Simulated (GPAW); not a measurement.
Consider TlF (Fmmm).

```xyz
2
Lattice="0.0000 2.7475 3.0400 2.5900 0.0000 3.0400 2.5900 2.7475 0.0000" Properties=species:S:1:pos:R:3 pbc="T T T"
Tl    0.0000    0.0000    0.0000
F     2.5900    2.7475    3.0400
```

Absorber: atom 2, with 2 Tl at 2.59 Å, 2 Tl at 2.75 Å and 2 Tl at 3.04 Å (distorted octahedral, site symmetry mmm). Method: GPAW, revPBE, full core hole (charged cell), 12-atom cell with 6.6 Å between holes, 4×4×4 k points, dipole transitions, Gaussian full width 0.9 eV up to 4 eV, rising linearly to 3.5 eV at 25 eV, without spin-orbit coupling.

The database entry behind the starting cell is an old determination (1935), so it need not match the best structure at ambient conditions.

Q: Where do the maxima of the F K edge fall?

Main maxima up to 24 eV above the zero (height): 1.6 eV (1.32), 2.9 eV (1.33), 4.1 eV (1.23), 15.2 eV (1.97) and 21.7 eV (1.32). A K edge sees empty p states on the absorber. The total-energy difference plus the lowest empty eigenvalue puts the zero at 692.41 eV. One term is added: -9.97 eV, since the hole is spin-paired here and a spin-polarised one costs that much less in the free atom (computed apart). The photon energy is then 682.44 eV. The functional and the charged cell's background leave an error of a few eV in such absolute values.

The F K spectrum (energy from the lowest empty level; intensity scaled to a mean of 1 over the first 20 eV; polarised curves are means over the symmetry-equivalent atoms):

```
E (eV)  isotropic  ε ∥ x  ε ∥ y  ε ∥ z
  -2.0       0.00   0.00   0.00   0.00
  -1.5       0.00   0.00   0.00   0.00
  -1.0       0.00   0.00   0.00   0.00
  -0.5       0.00   0.00   0.00   0.00
   0.0       0.03   0.03   0.03   0.04
   0.5       0.23   0.16   0.16   0.37
   1.0       0.84   0.45   0.56   1.53
   1.5       1.31   0.73   1.29   1.92
   2.0       1.27   1.00   1.76   1.06
   2.5       1.30   1.50   1.51   0.90
   3.0       1.32   1.78   1.40   0.79
   3.5       1.22   1.66   1.26   0.73
   4.0       1.23   1.58   1.27   0.82
   4.5       1.15   1.60   1.24   0.62
   5.0       0.90   1.50   0.83   0.37
   5.5       0.62   1.09   0.57   0.21
   6.0       0.40   0.70   0.41   0.10
   6.5       0.25   0.46   0.26   0.04
   7.0       0.16   0.32   0.15   0.02
   7.5       0.12   0.24   0.09   0.02
   8.0       0.10   0.17   0.06   0.06
   8.5       0.13   0.12   0.07   0.19
   9.0       0.23   0.13   0.10   0.46
   9.5       0.38   0.16   0.15   0.82
  10.0       0.52   0.19   0.21   1.15
  10.5       0.67   0.22   0.31   1.47
  11.0       0.87   0.27   0.49   1.83
  11.5       1.10   0.37   0.79   2.15
  12.0       1.31   0.51   1.15   2.28
  12.5       1.46   0.67   1.51   2.21
  13.0       1.57   0.85   1.80   2.06
  13.5       1.67   1.08   2.02   1.90
  14.0       1.76   1.36   2.17   1.76
  14.5       1.87   1.70   2.25   1.66
  15.0       1.95   2.05   2.21   1.61
  15.5       1.95   2.27   2.02   1.56
  16.0       1.82   2.27   1.71   1.47
  16.5       1.58   2.03   1.40   1.31
  17.0       1.31   1.66   1.18   1.10
  17.5       1.09   1.30   1.07   0.90
  18.0       0.95   1.05   1.06   0.74
  18.5       0.88   0.94   1.08   0.63
  19.0       0.89   0.96   1.12   0.58
  19.5       0.95   1.08   1.16   0.60
  20.0       1.05   1.25   1.23   0.67
  20.5       1.16   1.42   1.30   0.77
  21.0       1.26   1.55   1.37   0.86
  21.5       1.31   1.60   1.40   0.93
  22.0       1.31   1.59   1.38   0.95
  22.5       1.25   1.52   1.31   0.92
  23.0       1.16   1.41   1.21   0.86
  23.5       1.07   1.31   1.11   0.79
  24.0       0.99   1.22   1.01   0.74
  24.5       0.94   1.17   0.94   0.71
  25.0       0.92   1.15   0.89   0.72
  25.5       0.93   1.15   0.86   0.78
  26.0       0.96   1.15   0.84   0.88
  26.5       1.00   1.16   0.83   1.00
  27.0       1.04   1.14   0.83   1.15
  27.5       1.08   1.11   0.83   1.29
  28.0       1.10   1.07   0.84   1.41
  28.5       1.11   1.02   0.84   1.49
  29.0       1.11   0.96   0.84   1.53
  29.5       1.11   0.93   0.84   1.55
  30.0       1.11   0.90   0.85   1.57
  30.5       1.13   0.91   0.88   1.59
  31.0       1.16   0.93   0.93   1.61
  31.5       1.20   0.96   1.01   1.63
  32.0       1.24   0.99   1.11   1.63
```

The mesh is coarse (0.29 Å⁻¹ between points), so small maxima may be mesh ripples. Lifetime broadening is put in by hand, and intensities beyond about 20 eV depend on it and on the partial waves. The structure is a published determination, not relaxed.

Wall times of the underlying runs (GPAW, revPBE, TlF, cutoff 500 eV), all on 4 MPI ranks of Arm Neoverse V2, shared host:

| run | atoms | k-mesh | spectrum's k-mesh | empty bands | core hole | wall time |
| --- | --- | --- | --- | --- | --- | --- |
| SCF | 2 | 8×8×8 | – | – | – | 10 s |
| core-level spectrum | 12 | 4×3×3 | 4×4×4 | 157 | FCH | 7.4 min |

[Banner, clock and machine lines of the logs are left out without a mark of their own.]

[Logs are printed without paths, hosts, clocks, repeated set-up lines and the standing remarks that a program may print on its own settings, such as how far it seeks lower states.]

[Hosts, paths, dates, database ids (printed as entryN), source tags and the programs' standing remarks are cut or masked in the printed files.]

[Lists of maxima count a maximum above −3 eV only where it reaches 4 % of the highest in the window and stands out from its surroundings by 2 % of it (1.5 % where it reaches 55 %); shoulders and weaker maxima are passed over, and of the rest the first, up to two pre-edge ones and the few strongest are named.]
